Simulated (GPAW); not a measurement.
**Mg: plasmons and their dispersion**

What would EELS show for Mg at finite q?

Main program and level: GPAW 26.7.0; DFT, PBE, plane-wave PAW (GPAW data sets), scalar-relativistic, RPA, finite momentum transfer.

Most raw output is cut from this account.

**1. The starting structure**

It takes space group P6_3/mmc (No. 194, hexagonal). Conventional cell: a = 3.209 Å, b = 3.209 Å, c = 5.210 Å, α = 90.00°, β = 90.00°, γ = 120.00°. Nearest to Mg lie 12 Mg at 3.20 to 3.21 Å.

Coordinates:

```cif
data_structure
_symmetry_space_group_name_H-M 'P6_3/mmc'
_symmetry_Int_Tables_number 194
_cell_length_a 3.2093
_cell_length_b 3.2093
_cell_length_c 5.2103
_cell_angle_alpha 90.000
_cell_angle_beta 90.000
_cell_angle_gamma 120.000
_cell_volume 46.47
loop_
_atom_site_label
_atom_site_type_symbol
_atom_site_symmetry_multiplicity
_atom_site_Wyckoff_symbol
_atom_site_fract_x
_atom_site_fract_y
_atom_site_fract_z
_atom_site_occupancy
Mg1 Mg 2 c 0.66667 0.33333 0.75000 1
```

**2. Ground state**

The self-consistent density comes first; it also tells whether there is a gap, which decides the occupations and the need for a Drude term.

This step: DFT, PBE, plane-wave PAW (GPAW data sets), scalar-relativistic, ground state (GPAW 26.7.0).

gs.py reads:

```python
from ase import Atoms
from ase.dft.bandgap import bandgap
from gpaw import GPAW, PW, FermiDirac

atoms = Atoms(['Mg', 'Mg'],
              cell=[[3.209300000000, 0.000000000000, 0.000000000000],
                    [-1.604650000000, 2.779335328400, 0.000000000000],
                    [0.000000000000, 0.000000000000, 5.210300000000]],
              scaled_positions=[[0.666666666700, 0.333333333300, 0.750000000000],
                                [0.333333333300, 0.666666666700, 0.250000000000]],
              pbc=[True, True, True])
atoms.calc = GPAW(mode=PW(500), xc='PBE', kpts={'size': (12, 12, 5), 'gamma': True},
                  occupations=FermiDirac(0.05), maxiter=150, txt='gs.txt')
print('energy (eV)', atoms.get_potential_energy())
print('Fermi level (eV)', atoms.calc.get_fermi_level())
print('valence electrons', atoms.calc.get_number_of_electrons())
print('gap (eV)', bandgap(atoms.calc, output=None)[0])
print('direct gap (eV)', bandgap(atoms.calc, direct=True, output=None)[0])
atoms.calc.write('gs.gpw')
```

The run is started by

```console
$ OMP_NUM_THREADS=1 python gs.py
```

Elapsed: 25 s, on 1 thread of Arm Neoverse V1, shared host; peak memory 0.17 GiB.

Numbers from this step:

| Item | Value |
| --- | --- |
| energy | -3.228 eV |
| Fermi energy | 3.413 eV |
| electrons | 20 |

There are states at the Fermi level within the smearing, so the occupations stay smeared.

**3. Bands for the response**

The response needs many more empty bands than the density does.

This step: DFT, PBE, plane-wave PAW (GPAW data sets), scalar-relativistic, bands at fixed density (GPAW 26.7.0).

nscf.py reads:

```python
from ase.dft.bandgap import bandgap
from gpaw import GPAW, FermiDirac

calc = GPAW('gs.gpw').fixed_density(kpts={'size': (18, 18, 9), 'gamma': True}, nbands=56, convergence={'bands': 50},
                                    occupations=FermiDirac(0.05), txt='nscf.txt')
print('gap (eV)', bandgap(calc, output=None)[0])
print('direct gap (eV)', bandgap(calc, direct=True, output=None)[0])
print('top band over the Fermi level (eV)', min(calc.get_eigenvalues(kpt=k)[49] for k in range(len(calc.get_ibz_k_points()))) - calc.get_fermi_level())
calc.write('full.gpw', mode='all')
```

The run is started by

```console
$ OMP_NUM_THREADS=1 python nscf.py
```

It took 7.6 min on 1 thread; peak memory 0.5 GiB.

**4. Loss at finite momentum**

The inverse dielectric function at finite momentum is what electrons and inelastic X-rays measure.

This step: DFT, PBE, plane-wave PAW (GPAW data sets), scalar-relativistic, RPA, finite momentum transfer (GPAW 26.7.0).

eels.py reads:

```python
import numpy as np
from gpaw.response.df import DielectricFunction

df = DielectricFunction('full.gpw', frequencies={'type': 'nonlinear', 'domega0': 0.03, 'omega2': 8},
                        ecut=60,
                        eta=0.2,
                        nbands=50,
                        txt='df.txt')
for i, q_c in enumerate([[0.0555555556, 0.0000000000, 0.0000000000], [0.1111111111, 0.0000000000, 0.0000000000], [0.1666666667, 0.0000000000, 0.0000000000], [0.2222222222, 0.0000000000, 0.0000000000], [0.3333333333, 0.0000000000, 0.0000000000], [0.3888888889, 0.0000000000, 0.0000000000]]):
    df.get_eels_spectrum(xc='RPA', q_c=np.array(q_c), filename=f'eels_{i}.csv')
```

The run is started by

```console
$ OMP_NUM_THREADS=1 python eels.py
```

Elapsed: 16 min, on 1 thread; peak memory 0.26 GiB.

This step gave:

| Item | Value |
| --- | --- |
| centre of weight of the strongest loss peak in the window | 10.44 eV |

The loss function −Im 1/ε(q,E) has structure finer than the step of the table below, so its rows give means over 1 eV, whole bins alone (the curve runs from 0 to 36 eV). Peaks (eV: height): q = 0.13 Å⁻¹ 10.4: 13.2; q = 0.25 Å⁻¹ 10.6: 12.5; q = 0.38 Å⁻¹ 10.8: 12.3; q = 0.50 Å⁻¹ 11.1: 11.6; q = 0.75 Å⁻¹ 12.2: 9.25.

The momentum lies along (0.87, 0.50, 0.00); sum at mesh points, not converged in k. Table of loss function −Im 1/ε(q,E) by energy loss; means over each step:

| energy loss (eV) | q = 0.13 Å⁻¹ | q = 0.25 Å⁻¹ | q = 0.38 Å⁻¹ | q = 0.50 Å⁻¹ | q = 0.75 Å⁻¹ | q = 0.88 Å⁻¹ |
| --- | --- | --- | --- | --- | --- | --- |
| 1 | 0.00836 | 0.0147 | 0.0200 | 0.0246 | 0.0282 | 0.0286 |
| 2 | 0.0133 | 0.0211 | 0.0358 | 0.0471 | 0.0617 | 0.0629 |
| 3 | 0.0212 | 0.0238 | 0.0424 | 0.0625 | 0.0858 | 0.0927 |
| 4 | 0.0319 | 0.0318 | 0.0448 | 0.0725 | 0.113 | 0.124 |
| 5 | 0.0480 | 0.0460 | 0.0466 | 0.0853 | 0.141 | 0.157 |
| 6 | 0.0798 | 0.0758 | 0.0694 | 0.0803 | 0.180 | 0.196 |
| 7 | 0.146 | 0.134 | 0.119 | 0.104 | 0.237 | 0.266 |
| 8 | 0.308 | 0.275 | 0.230 | 0.183 | 0.257 | 0.332 |
| 9 | 0.935 | 0.778 | 0.578 | 0.403 | 0.263 | 0.395 |
| 10 | 6.65 | 5.08 | 2.95 | 1.48 | 0.407 | 0.439 |
| 11 | 5.37 | 6.74 | 8.26 | 8.08 | 1.35 | 0.619 |
| 12 | 0.859 | 1.02 | 1.43 | 2.59 | 6.65 | 1.98 |
| 13 | 0.324 | 0.355 | 0.427 | 0.573 | 2.51 | 5.69 |
| 14 | 0.173 | 0.185 | 0.208 | 0.252 | 0.593 | 1.58 |
| 15 | 0.110 | 0.116 | 0.128 | 0.150 | 0.261 | 0.485 |
| 16 | 0.0798 | 0.0816 | 0.0879 | 0.0984 | 0.153 | 0.221 |
| 17 | 0.0598 | 0.0612 | 0.0644 | 0.0703 | 0.0986 | 0.141 |
| 18 | 0.0474 | 0.0494 | 0.0516 | 0.0552 | 0.0740 | 0.0901 |
| 19 | 0.0397 | 0.0406 | 0.0423 | 0.0456 | 0.0559 | 0.0673 |
| 20 | 0.0344 | 0.0348 | 0.0361 | 0.0390 | 0.0474 | 0.0538 |
| 21 | 0.0318 | 0.0323 | 0.0328 | 0.0337 | 0.0408 | 0.0429 |
| 22 | 0.0309 | 0.0310 | 0.0316 | 0.0334 | 0.0349 | 0.0395 |
| 23 | 0.0302 | 0.0311 | 0.0327 | 0.0326 | 0.0342 | 0.0343 |
| 24 | 0.0280 | 0.0287 | 0.0290 | 0.0296 | 0.0264 | 0.0252 |
| 25 | 0.0237 | 0.0241 | 0.0247 | 0.0240 | 0.0206 | 0.0198 |
| 26 | 0.0187 | 0.0186 | 0.0180 | 0.0178 | 0.0178 | 0.0181 |
| 27 | 0.0160 | 0.0161 | 0.0159 | 0.0154 | 0.0164 | 0.0168 |
| 28 | 0.0152 | 0.0150 | 0.0149 | 0.0145 | 0.0144 | 0.0125 |
| 29 | 0.0145 | 0.0139 | 0.0131 | 0.0129 | 0.0110 | 0.0103 |
| 30 | 0.0133 | 0.0124 | 0.0119 | 0.0112 | 0.0104 | 0.00989 |
| 31 | 0.0116 | 0.0117 | 0.0112 | 0.0111 | 0.0102 | 0.0103 |
| 32 | 0.0109 | 0.0110 | 0.0110 | 0.0107 | 0.0100 | 0.0107 |
| 33 | 0.0102 | 0.00987 | 0.00983 | 0.0101 | 0.00971 | 0.0107 |
| 34 | 0.00912 | 0.00897 | 0.00922 | 0.00887 | 0.00923 | 0.00994 |
| 35 | 0.00917 | 0.00874 | 0.00820 | 0.00750 | 0.00830 | 0.00917 |

**5. Loss with ALDA**

The adiabatic LDA kernel adds short-range exchange and correlation to the response; in crystals it binds no excitons.

This step: DFT, PBE, plane-wave PAW (GPAW data sets), scalar-relativistic, linear-response TDDFT with the ALDA kernel, finite momentum transfer (GPAW 26.7.0).

Changes to eels.py since step 4:

```diff
@@ -9,2 +9,2 @@
 for i, q_c in enumerate([[0.0555555556, 0.0000000000, 0.0000000000], [0.1111111111, 0.0000000000, 0.0000000000], [0.1666666667, 0.0000000000, 0.0000000000], [0.2222222222, 0.0000000000, 0.0000000000], [0.3333333333, 0.0000000000, 0.0000000000], [0.3888888889, 0.0000000000, 0.0000000000]]):
-    df.get_eels_spectrum(xc='RPA', q_c=np.array(q_c), filename=f'eels_{i}.csv')
+    df.get_eels_spectrum(xc='ALDA', q_c=np.array(q_c), filename=f'eels_{i}.csv')
```

The run is started by

```console
$ OMP_NUM_THREADS=1 python eels.py
```

The job ended after 16 min (1 thread; peak memory 0.45 GiB).

The loss function −Im 1/ε(q,E) has structure finer than the step of the table below, so its rows give means over 2 eV, whole bins alone (the curve runs from 0 to 36 eV). Peaks (eV: height): q = 0.13 Å⁻¹ 10.4: 13.6; q = 0.25 Å⁻¹ 10.5: 12.8; q = 0.38 Å⁻¹ 10.7: 12.8; q = 0.50 Å⁻¹ 11.0: 12.1; q = 0.75 Å⁻¹ 11.9: 9.60.

The momentum lies along (0.87, 0.50, 0.00); sum at mesh points, not converged in k. Loss function −Im 1/ε(q,E) against energy loss; means over each step:

```csv
energy loss (eV),q = 0.13 Å⁻¹,q = 0.25 Å⁻¹,q = 0.38 Å⁻¹,q = 0.50 Å⁻¹,q = 0.75 Å⁻¹,q = 0.88 Å⁻¹
2,0.0138,0.0212,0.0360,0.0491,0.0691,0.0745
4,0.0323,0.0327,0.0455,0.0779,0.131,0.149
6,0.0835,0.0800,0.0766,0.0929,0.216,0.245
8,0.350,0.318,0.272,0.224,0.303,0.413
10,5.72,5.44,4.80,3.34,0.710,0.612
12,1.17,1.38,1.92,3.18,4.83,3.74
14,0.175,0.186,0.206,0.243,0.515,1.25
16,0.0769,0.0786,0.0833,0.0913,0.134,0.195
18,0.0447,0.0458,0.0476,0.0508,0.0654,0.0796
20,0.0316,0.0320,0.0328,0.0346,0.0412,0.0458
22,0.0266,0.0267,0.0273,0.0280,0.0296,0.0316
24,0.0205,0.0210,0.0213,0.0215,0.0202,0.0198
26,0.0135,0.0137,0.0138,0.0140,0.0144,0.0148
28,0.0116,0.0116,0.0116,0.0115,0.0113,0.0107
30,0.0101,0.00974,0.00953,0.00931,0.00903,0.00903
32,0.00832,0.00835,0.00833,0.00851,0.00870,0.00941
34,0.00719,0.00693,0.00701,0.00687,0.00744,0.00817
```

The centre of weight of the strongest loss peak stays at 10.4 eV, at about the same cost with the bands' step included (this step alone took 16 min, against 16 min).

**6. Summary of results**

| Quantity | Value |
| --- | --- |
| centre of weight of the strongest loss peak in the window (loss at finite momentum, q = 0.13 per Å) | 10.4 eV |
| centre of weight of the strongest loss peak in the window (loss with ALDA, q = 0.13 per Å) | 10.4 eV |

**Reading.** The centre of weight of the loss peak changes by under 1 % in “loss with ALDA”. At q = 0.13 Å⁻¹ the loss function has distinct maxima near 10.4 eV. Loss at finite momentum: the centre of weight of the main loss peak, taken over the points above half height, moves from 10.4 eV at q = 0.13 Å⁻¹ to 12.9 eV at 0.88 Å⁻¹. Loss with ALDA: the centre of weight of the main loss peak, taken over the points above half height, moves from 10.4 eV at q = 0.13 Å⁻¹ to 12.6 eV at 0.88 Å⁻¹. Heights and fine structure depend on the k-mesh and the broadening typed. The window ends at 36 eV, and stronger loss can lie above it. 

[Machine, clock and banner lines and Python warnings are left out of the logs.]

[Logs are printed without paths, hosts, clocks, repeated set-up lines and the standing remarks that a program may print on its own settings, such as how far it seeks lower states.]

[Hosts, paths, dates, database ids (printed as entryN), source tags and the programs' standing remarks are cut or masked in the printed files.]
